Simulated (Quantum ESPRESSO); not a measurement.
# AlRh (Pm-3m): the Al L₃ absorption edge, part 2 of 3

Aim: the near-edge shape at the Al L₃ edge of AlRh (Pm-3m), and what the core hole does to it.

Quantum ESPRESSO 7.5; X-ray absorption near-edge structure, plane-wave PAW PBEsol, one-electron final states by a Lanczos continued fraction.

So far. Step 2 (The field without a hole): The mesh shows no gap, so the system is treated as a metal and the core electron is put at the Fermi level (neutral cell). Step 3 (Spectrum without a core hole, Al atom 2): Main maxima below 24 eV (height): 0.5 eV (2.87), 4.6 eV (1.87), 6.8 eV (1.45), 12.2 eV (0.67), 17.0 eV (0.62) and 19.4 eV (0.68). At an L edge the dipole rule allows s and d final states: the first features are the absorber's empty s states, and d weight takes over some eV higher.

## 6. The atom with a core hole

Level of this step: all-electron atom with a core hole and its PAW potential, PBEsol, scalar-relativistic (Quantum ESPRESSO).

The final state has one core electron fewer, so a PAW data set is made for an atom with that hole.

The input, Al.pbesol-n-kjpaw-2pch.ld1.in:

```
&input
   title='Al', zed=13., rel=1, iswitch=3, dft='PBESOL',
   config='1s2 2s2 2p5 3s2 3p2 3d-1'
/
&inputp
   file_pseudopw='Al.pbesol-n-kjpaw-2pch.UPF', author='',
   lpaw=.true.,
   pseudotype=3,
   lloc=-1,
   rcloc=1.9,
   which_augfun='PSQ',
   rmatch_augfun_nc=.true.,
   nlcc=.true.,
   new_core_ps=.true.,
   rcore=1.8,
   tm=.true.,
   zval=4,
   lgipaw_reconstruction=.true., use_paw_as_gipaw=.true.
/
6
3S  1  0  2.00  0.00  1.70  1.90  0.0
3S  1  0  0.00  6.00  1.70  1.90  0.0
3P  2  1  2.00  0.00  1.70  2.00  0.0
3P  2  1  0.00  3.50  1.70  2.00  0.0
3D  3  2  0.00  0.10  1.70  1.90  0.0
3D  3  2  0.00  0.30  1.70  1.90  0.0
```

Run with:

```
$ ld1.x < Al.pbesol-n-kjpaw-2pch.ld1.in > Al.pbesol-n-kjpaw-2pch.ld1.out
```

The log of the run:

```text
     [... banner and references ...]
PAW data will be used for GIPAW calculation
     --------------------------- All-electron run ----------------------------

     Al
     scalar relativistic calculation

     atomic number is 13.00
     dft =PBESOL   lsd =0 sic =0 latt =0  beta=0.20 tr2=1.0E-14
     Exchange-correlation= PBESOL
                           (   1   4  10   8   0   0   0)
     mesh =1135 r(mesh) = 100.48924 a.u. xmin = -7.00 dx = 0.01250
     1 Ry =  13.60569312 eV, c = 137.03599908

     n l     nl                  e(Ry)          e(Ha)          e(eV)
     1 0     1S 1( 2.00)      -112.7298       -56.3649     -1533.7667
     2 0     2S 1( 2.00)        -9.1778        -4.5889      -124.8698
     2 1     2P 1( 5.00)        -6.4167        -3.2083       -87.3030
[...]
final scf error:  8.0E-15 reached in  19 iterations

     Etot =    -478.879161 Ry,    -239.439581 Ha,   -6515.482912 eV

     Ekin =     479.672608 Ry,     239.836304 Ha,    6526.278310 eV
     Encl =   -1135.433277 Ry,    -567.716639 Ha,  -15448.356730 eV
     Eh   =     211.311630 Ry,     105.655815 Ha,    2875.041191 eV
     Exc  =     -34.430123 Ry,     -17.215061 Ha,    -468.445684 eV

     normalization and overlap integrals

     s(1S/1S) =  1.000000  <r> =   0.1203  <r2> =    0.0195  r(max) =   0.0789
     s(1S/2S) = -0.000676
     s(1S/3S) = -0.000193
     s(2S/2S) =  1.000000  <r> =   0.6092  <r2> =    0.4429  r(max) =   0.4892
     s(2S/3S) = -0.000097
     s(2P/2P) =  1.000000  <r> =   0.5743  <r2> =    0.4148  r(max) =   0.4158
     s(2P/3P) = -0.000065
     s(3S/3S) =  1.000000  <r> =   2.2589  <r2> =    5.9359  r(max) =   1.8637
     s(3P/3P) =  1.000000  <r> =   2.8418  <r2> =    9.6806  r(max) =   2.2201

[...]
final scf error:  8.0E-15 reached in  19 iterations

     Etot =    -478.879161 Ry,    -239.439581 Ha,   -6515.482912 eV

     Ekin =     479.672608 Ry,     239.836304 Ha,    6526.278310 eV
     Encl =   -1135.433277 Ry,    -567.716639 Ha,  -15448.356730 eV
     Eh   =     211.311630 Ry,     105.655815 Ha,    2875.041191 eV
     Exc  =     -34.430123 Ry,     -17.215061 Ha,    -468.445684 eV

     normalization and overlap integrals

     s(1S/1S) =  1.000000  <r> =   0.1203  <r2> =    0.0195  r(max) =   0.0789
     s(1S/2S) = -0.000676
     s(1S/3S) = -0.000193
     s(2S/2S) =  1.000000  <r> =   0.6092  <r2> =    0.4429  r(max) =   0.4892
     s(2S/3S) = -0.000097
     s(2P/2P) =  1.000000  <r> =   0.5743  <r2> =    0.4148  r(max) =   0.4158
     s(2P/3P) = -0.000065
     s(3S/3S) =  1.000000  <r> =   2.2589  <r2> =    5.9359  r(max) =   1.8637
     s(3P/3P) =  1.000000  <r> =   2.8418  <r2> =    9.6806  r(max) =   2.2201

     ------------------------ End of All-electron run ------------------------

     ---------------------- Testing the pseudopotential ----------------------

     Al
     scalar relativistic calculation

     atomic number is 13.00   valence charge is  4.00
     dft = SLA  PW   PSX  PSC   lsd =0 sic =0 latt =0  beta=0.20 tr2=1.0E-14
     mesh =1135 r(mesh) = 100.48924 xmin = -7.00 dx = 0.01250

     n l     nl             e AE (Ry)        e PS (Ry)    De AE-PS (Ry)
     1 0     3S   1( 2.00)       -0.74798       -0.74798        0.00000
     2 1     3P   1( 2.00)       -0.30012       -0.30012        0.00000

     eps = 1.1E-15  iter =  3

     Etot =    -478.879161 Ry,    -239.439581 Ha,   -6515.482912 eV
     Etotps =   -39.293154 Ry,     -19.646577 Ha,    -534.610589 eV

     Ekin =       9.794834 Ry,       4.897417 Ha,     133.265501 eV
     Encl =     -20.366973 Ry,     -10.183486 Ha,    -277.106779 eV
     Ehrt =       5.709107 Ry,       2.854554 Ha,      77.676359 eV
     Ecxc =     -34.430122 Ry,     -17.215061 Ha,    -468.445669 eV
     (Ecc =      -0.485579 Ry,      -0.242790 Ha,      -6.606641 eV)

     ---------------------- End of pseudopotential test ----------------------
```

Run time: 0.81 s. Hardware: 1 MPI rank of Intel Xeon 6975P-C (Granite Rapids), shared host; peak memory 0.12 GiB.

## 7. Supercell with XCH, Al atom 2

The holes are 6.0 Å apart. The excited electron is kept in the cell, where it fills the lowest empty states and screens the hole.

The input, scf.in:

```
&control
   calculation='scf', prefix='x', pseudo_dir='../pp', outdir='tmp', tprnfor=.true.
/
&system
   ibrav=0, nat=16, ntyp=3, nbnd=100
   ecutwfc=53, ecutrho=400
   occupations='smearing', smearing='mv', degauss=0.015
/
&electrons
   conv_thr=1.6e-07, electron_maxstep=120
   mixing_beta=0.5
/
ATOMIC_SPECIES
Rh 1.0 Rh.pbesol-spn-kjpaw.UPF
Al0 1.0 Al.pbesol-n-kjpaw-2pch.UPF
Al 1.0 Al.pbesol-n-kjpaw.UPF
CELL_PARAMETERS angstrom
  5.95464494 0.00000000 0.00000000
  0.00000000 5.95464494 0.00000000
  0.00000000 0.00000000 5.95464494
ATOMIC_POSITIONS crystal
Rh   0.25000000 0.25000000 0.25000000
Rh   0.25000000 0.25000000 0.75000000
Rh   0.25000000 0.75000000 0.25000000
Rh   0.75000000 0.25000000 0.25000000
Rh   0.25000000 0.75000000 0.75000000
Rh   0.75000000 0.25000000 0.75000000
Rh   0.75000000 0.75000000 0.25000000
Rh   0.75000000 0.75000000 0.75000000
Al0  0.00000000 0.00000000 0.00000000
Al   0.00000000 0.00000000 0.50000000
Al   0.00000000 0.50000000 0.00000000
Al   0.50000000 0.00000000 0.00000000
Al   0.00000000 0.50000000 0.50000000
Al   0.50000000 0.00000000 0.50000000
Al   0.50000000 0.50000000 0.00000000
Al   0.50000000 0.50000000 0.50000000
K_POINTS automatic
4 4 4 0 0 0
```

Run with:

```
$ OMP_NUM_THREADS=1 mpirun --oversubscribe --bind-to none -np 4 pw.x -nk 4 -in scf.in > scf.out
```

The log of the run:

```text
     [... banner and references ...]
[banner, memory and clock lines left out]
using ibrav=0 with symmetry is DISCOURAGED, use correct ibrav instead

     G-vector sticks info

     bravais-lattice index     =            0
     lattice parameter (alat)  =      11.2526  a.u.
     unit-cell volume          =    1424.8338 (a.u.)^3
     number of atoms/cell      =           16
     number of atomic types    =            3
     number of electrons       =       161.00
     number of Kohn-Sham states=          100
     kinetic-energy cutoff     =      53.0000  Ry
     charge density cutoff     =     400.0000  Ry
     scf convergence threshold =      1.6E-07
     mixing beta               =       0.5000
     number of iterations used =            8  plain     mixing
     Exchange-correlation= SLA  PW   PSX  PSC
                           (   1   4  10   8   0   0   0)

     celldm(1)=  11.252648  celldm(2)=   0.000000  celldm(3)=   0.000000
     celldm(4)=   0.000000  celldm(5)=   0.000000  celldm(6)=   0.000000

     crystal axes: (cart. coord. in units of alat)
               a(1) = (   1.000000   0.000000   0.000000 )
               a(2) = (   0.000000   1.000000   0.000000 )
               a(3) = (   0.000000   0.000000   1.000000 )

     reciprocal axes: (cart. coord. in units 2 pi/alat)
               b(1) = (  1.000000  0.000000  0.000000 )
               b(2) = (  0.000000  1.000000  0.000000 )
               b(3) = (  0.000000  0.000000  1.000000 )

     PseudoPot. #1 for Rh:     Pseudo is Projector augmented-wave + core cor, Zval = 17.0

     PseudoPot. #2 for Al:     Pseudo is Projector augmented-wave + core cor, Zval =  4.0

[...]
Davidson diagonalization with overlap
     ethr =  2.41E-08,  avg # of iterations =  2.0

     End of self-consistent calculation

          k = 0.0000 0.0000 0.0000 (  9171 PWs)   bands (ev):

   -61.4908 -61.4802 -61.4802 -61.4802 -61.4697 -61.4697 -61.4697 -61.4593
   -29.5316 -29.5137 -29.5137 -29.5078 -29.5078 -29.5078 -29.4956 -29.4956
   -29.4956 -29.4859 -29.4859 -29.4859 -29.3691 -29.3691 -29.3691 -29.3621
[...]
16.8553  16.8553  17.5590  17.5590  17.5590  18.4436  20.0004  20.0004
    20.0004  20.7039  20.7039  20.7039  21.1010  21.7086  21.7086  21.9249
    21.9249  21.9249  23.7912  23.7912

     [... bands of 9 further k-points ...]

     the Fermi energy is    17.4104 ev

!    total energy              =   -4033.81684833 Ry
     total all-electron energy =    -80385.783631 Ry
     estimated scf accuracy    <       0.00000016 Ry
     smearing contrib. (-TS)   =      -0.00148119 Ry
     internal energy E=F+TS    =   -4033.81536713 Ry

     The total energy is F=E-TS. E is the sum of the following terms:
     one-electron contribution =    -701.85715006 Ry
     hartree contribution      =     455.45055177 Ry
     xc contribution           =    -258.63557159 Ry
     ewald contribution        =   -1326.65753500 Ry
     one-center paw contrib.   =   -2202.11566226 Ry

     convergence has been achieved in   8 iterations

     Forces acting on atoms (cartesian axes, Ry/au):

     atom    1 type  1   force =    -0.01126456   -0.01126456   -0.01126456
     atom    2 type  1   force =    -0.01126456   -0.01126456    0.01126456
     atom    3 type  1   force =    -0.01126456    0.01126456   -0.01126456
[...]
atom   15 type  3   force =     0.00000000    0.00000000    0.00000000
     atom   16 type  3   force =     0.00000000    0.00000000    0.00000000

     Total force =     0.055185     Total SCF correction =     0.000314

     XML data file, charge density, pseudopotentials, collected wavefunctions
```

It took 52 s on 4 MPI ranks; peak memory 0.4 GiB.

Energy with the hole: -1093704.303 eV, cores included.

## 8. Spectrum with XCH, Al atom 2

The Lanczos recursion gives the spectrum without computing empty bands; each polarisation needs a run of its own on the full k mesh. xe0 is set between filled and empty states, and states below it are cut, here at the Fermi level, which holds the excited electron. The file of filecore holds the core orbital, taken from the hole-free data set.

The input, xspectra.in:

```
&input_xspectra
   calculation='xanes_dipole', edge='L3'
   prefix='x', outdir='tmp', xiabs=2, xe0=17.4104
   xonly_plot=.false., x_save_file='xanes.sav'
   xniter=3000, xcheck_conv=20, xerror=0.005
   xcoordcrys=.false., xepsilon(1)=1, xepsilon(2)=0, xepsilon(3)=0
/
&plot
   xnepoint=413, xemin=-10, xemax=45, terminator=.true., cut_occ_states=.true.
   xgamma=0.4
/
&pseudos
   filecore='../Al.wfc'
/
&cut_occ
   cut_desmooth=0.1, cut_stepl=0.05, cut_stepu=0.05, cut_ierror=1e-5
/
5 5 5 0 0 0
```

Run with:

```
$ OMP_NUM_THREADS=1 mpirun --oversubscribe --bind-to none -np 4 xspectra.x -nk 4 -in xspectra.in > xspectra.out
```

The log of the run:

```text
     [... banner and references ...]
Reading input_file

     calculation: xanes_dipole

     xepsilon  [cartesian coordinates]:   1.000000   0.000000   0.000000

     xonly_plot: FALSE
        => complete calculation: Lanczos + spectrum plot

     filecore (core-wavefunction file): ../Al.wfc

     main plot parameters:
        cut_occ_states: TRUE
        gamma_mode:  constant
        -> using xgamma [eV]:  0.40
        xemin [eV]: -10.00
        xemax [eV]:  45.00
        xnepoint:  413
        xe0 [eV]:  17.410400 (energy zero read in input file)

     WARNING: variable ef_r is obsolete

                      Reading SCF save directory: x.save

     tmp/x.save/

     Exchange-correlation= PBESOL
                           (   1   4  10   8   0   0   0)

     G-vector sticks info

                           Getting the Fermi energy

     From SCF save directory:
        ehomo [eV]:   17.7690 (highest occupied level)
        elumo [eV]:   17.8231 (lowest occupied level)
        ef    [eV]:   17.7690

     -> ef (in eV) will be written in x_save_file

                           Energy zero of the spectrum

     -> ef will NOT be used as energy zero of the spectrum
       (because xe0 read in input file)

     G-vector sticks info

     bravais-lattice index     =            0
     lattice parameter (alat)  =      11.2526  a.u.
     unit-cell volume          =    1424.8338 (a.u.)^3
     number of atoms/cell      =           16
     number of atomic types    =            3
     number of electrons       =       161.00
     number of Kohn-Sham states=          100
     kinetic-energy cutoff     =      53.0000  Ry
     charge density cutoff     =     400.0000  Ry
     Exchange-correlation= PBESOL
                           (   1   4  10   8   0   0   0)

     celldm(1)=  11.252648  celldm(2)=   0.000000  celldm(3)=   0.000000
     celldm(4)=   0.000000  celldm(5)=   0.000000  celldm(6)=   0.000000

     crystal axes: (cart. coord. in units of alat)
               a(1) = (   1.000000   0.000000   0.000000 )
               a(2) = (   0.000000   1.000000   0.000000 )
               a(3) = (   0.000000   0.000000   1.000000 )

     reciprocal axes: (cart. coord. in units 2 pi/alat)
               b(1) = (  1.000000  0.000000  0.000000 )
               b(2) = (  0.000000  1.000000  0.000000 )
               b(3) = (  0.000000  0.000000  1.000000 )

     PseudoPot. #1 for Rh:     Pseudo is Projector augmented-wave + core cor, Zval = 17.0

     PseudoPot. #2 for Al:     Pseudo is Projector augmented-wave + core cor, Zval =  4.0

     PseudoPot. #3 for Al:     Pseudo is Projector augmented-wave + core cor, Zval =  3.0

     atomic species   valence    mass     pseudopotential
     Rh               17.00     1.00000     Rh( 1.00)
     Al0               4.00     1.00000     Al( 1.00)
     Al                3.00     1.00000     Al( 1.00)

     48 Sym. Ops., with inversion, found

   Cartesian axes

     site n.     atom                  positions (alat units)
         1        Rh     tau(   1) = (   0.2500000   0.2500000   0.2500000  )
         2        Rh     tau(   2) = (   0.2500000   0.2500000   0.7500000  )
         3        Rh     tau(   3) = (   0.2500000   0.7500000   0.2500000  )
         4        Rh     tau(   4) = (   0.7500000   0.2500000   0.2500000  )
         5        Rh     tau(   5) = (   0.2500000   0.7500000   0.7500000  )
         6        Rh     tau(   6) = (   0.7500000   0.2500000   0.7500000  )
         7        Rh     tau(   7) = (   0.7500000   0.7500000   0.2500000  )
         8        Rh     tau(   8) = (   0.7500000   0.7500000   0.7500000  )
         9        Al0    tau(   9) = (   0.0000000   0.0000000   0.0000000  )
        10        Al     tau(  10) = (   0.0000000   0.0000000   0.5000000  )
        11        Al     tau(  11) = (   0.0000000   0.5000000   0.0000000  )
        12        Al     tau(  12) = (   0.5000000   0.0000000   0.0000000  )
        13        Al     tau(  13) = (   0.0000000   0.5000000   0.5000000  )
[...]
number of k points=   125  Marzari-Vanderbilt smearing, width (Ry)=  0.0150

     Number of k-points >= 100: set verbosity='high' to print them.

     Dense  grid:   192167 G-vectors     FFT dimensions: (  72,  72,  72)

     Smooth grid:    74125 G-vectors     FFT dimensions: (  54,  54,  54)

     The potential is recalculated from file :
     tmp/x.save/charge-density

     Starting wfcs are  112 atomic wfcs
     Checking if some PAW data can be deallocated...

               Reading core wavefunction file for the absorbing atom

     ../Al.wfc successfully read

                              Attributing the PAW radii
                     for the absorbing atom [units: Bohr radius]

        PAW proj 1: r_paw(l= 0)= 2.85  (1.5*r_cut)
        PAW proj 2: r_paw(l= 0)= 2.85  (1.5*r_cut)
        PAW proj 3: r_paw(l= 1)= 3.00  (1.5*r_cut)
        PAW proj 4: r_paw(l= 1)= 3.00  (1.5*r_cut)
        PAW proj 5: r_paw(l= 2)= 2.85  (1.5*r_cut)
        PAW proj 6: r_paw(l= 2)= 2.85  (1.5*r_cut)

        NB: The calculation will not necessary use all these r_paw values.
            - For a edge in the electric-dipole approximation,
              only the r_paw(l=1) values are used.
            - For a K edge in the electric-quadrupole approximation,
              only the r_paw(l=2) values are used.

            - For a L2 or L3 edge in the electric-quadrupole approximation,

              all projectors (s, p and d) are used.

     init_gipaw_1: projectors nearly linearly dependent:
     ntyp =  2, l/n1/n2 =  2 2 1  0.99905022
     init_gipaw_1: projectors nearly linearly dependent:
     ntyp =  3, l/n1/n2 =  2 2 1  0.99930411

                          Starting XANES calculation
                     in the electric dipole approximation
     Method of calculation based on the Lanczos recursion algorithm
        - STEP 1: Construction of a kpoint-dependent Lanczos basis,
          in which the Hamiltonian is tridiagonal (each 'iter'
          corresponds to the calculation of one more Lanczos vector)
        - STEP 2: Calculation of the cross-section as a continued fraction
          averaged over the k-points.

     ... Begin STEP 1 ...

        Radial transition matrix element(s) used in the calculation of the
        initial vector of the Lanczos basis (|tilde{phi}_abs> normalized)
l =  2    Radial matrix element proj. ( 1)=    0.44347764
l =  2    Radial matrix element proj. ( 2)=    0.45845115
l =  0    Radial matrix element proj. ( 1)=    0.27826082
l =  0    Radial matrix element proj. ( 2)=    0.11349681
NB: the    32 k-point are not all listed below because npool=  4

               Lanczos Number                 1  of            4

        |-------------------------------------------------------------
        ! k-point #     1:  ( 0.0000,  0.0000,  0.0000),  0.0160,   1
        |-------------------------------------------------------------
        |   Norm of the initial Lanczos vector: 0.28083580E+00
        |   Estimated error at iter     20:   1.00638836
        |   Estimated error at iter     40:   0.37231840
        |   Estimated error at iter     60:   0.35067247
        |   Estimated error at iter     80:   0.48511882
        |   Estimated error at iter    100:   0.23678263
[...]
!   => CONVERGED at iter    360 with error=  0.00429288
        |-------------------------------------------------------------
        ! k-point #     2:  ( 0.0000,  0.0000,  0.2000),  0.0160,   1
        |-------------------------------------------------------------
        |   Norm of the initial Lanczos vector: 0.28085440E+00
[...]
|   Estimated error at iter    320:   0.01779699
        |   Estimated error at iter    340:   0.02665691
        |   Estimated error at iter    360:   0.01092491
        !   => CONVERGED at iter    380 with error=  0.00460317
        |-------------------------------------------------------------
     [... 125 further k-points ...]
        ! k-point #    32:  ( 0.2000,  0.2000,  0.2000),  0.0160,   1
        |-------------------------------------------------------------
        |   Norm of the initial Lanczos vector: 0.28086970E+00

     Results of STEP 1 successfully written in x_save_file
     x_save_file name:
     ->  xanes.sav
     x_save_file version:  2

     ... End STEP 1 ...

     ... Begin STEP 2 ...

     The spectrum is calculated using the following parameters:
        xe0 [eV]:   17.4104
        the occupied states are elimintate from the spectrum
        xemin [eV]: -10.00
        xemax [eV]:  45.00
        xnepoint:  413
        constant broadening parameter [eV]:    0.400
        Core level energy [eV]:  -72.50
         (from electron binding energy of neutral atoms in X-ray data booklet)

     Cross-section successfully written in xanes.dat

     ... End STEP 2 ...

                                END JOB XSpectra
```

Run time: 12 min. Hardware: 4 MPI ranks; peak memory 0.25 GiB; 48 min of CPU time.

The Al L₃ spectrum, Al atom 2, excited-electron core hole (neutral cell) (energy from the energy zero of the input (xe0, at the border of filled and empty states); intensity scaled to a mean of 1 over the first 20 eV; the points at xe0, where the cut of filled states can leave a spike, are interpolated):

```tsv
E (eV)	intensity
-2.0	0.14
-1.0	0.37
0.0	2.12
1.0	2.09
2.0	1.19
3.0	1.11
4.0	1.88
5.0	1.58
6.0	1.41
7.0	1.36
8.0	1.01
9.0	0.85
10.0	0.72
11.0	0.61
12.0	0.64
13.0	0.56
14.0	0.52
15.0	0.56
16.0	0.57
17.0	0.57
18.0	0.57
19.0	0.64
20.0	0.46
21.0	0.42
22.0	0.41
23.0	0.29
24.0	0.37
25.0	0.22
26.0	0.31
27.0	0.38
28.0	0.42
29.0	0.40
30.0	0.35
31.0	0.31
32.0	0.29
```

Main maxima below 24 eV (height): 0.3 eV (2.93), 4.0 eV (1.88), 6.3 eV (1.46), 11.6 eV (0.67), 16.3 eV (0.60) and 19.1 eV (0.67). 

The total-energy difference is 73.79 eV. Two terms are added: -0.76 eV, since the hole is spin-paired here and a spin-polarised one costs that much less in the free atom (computed apart); −0.15 eV, a third of the tabulated L₂–L₃ splitting, since the scalar-relativistic hole is their mean. The photon energy is then 72.89 eV. The tabulated edge of the element is 72.5 eV. The functional leaves an error of a few eV in such absolute values.

(Continued in part 3 of 3.)

[Banner, clock and machine lines of the logs are left out without a mark of their own.]

[Logs are printed without paths, hosts, clocks, repeated set-up lines and the standing remarks that a program may print on its own settings, such as how far it seeks lower states.]

[Hosts, paths, dates, database ids (printed as entryN), source tags and the programs' standing remarks are cut or masked in the printed files.]

[Lists of maxima count a maximum above −3 eV only where it reaches 4 % of the highest in the window and stands out from its surroundings by 2 % of it (1.5 % where it reaches 55 %); shoulders and weaker maxima are passed over, and of the rest the first, up to two pre-edge ones and the few strongest are named.]
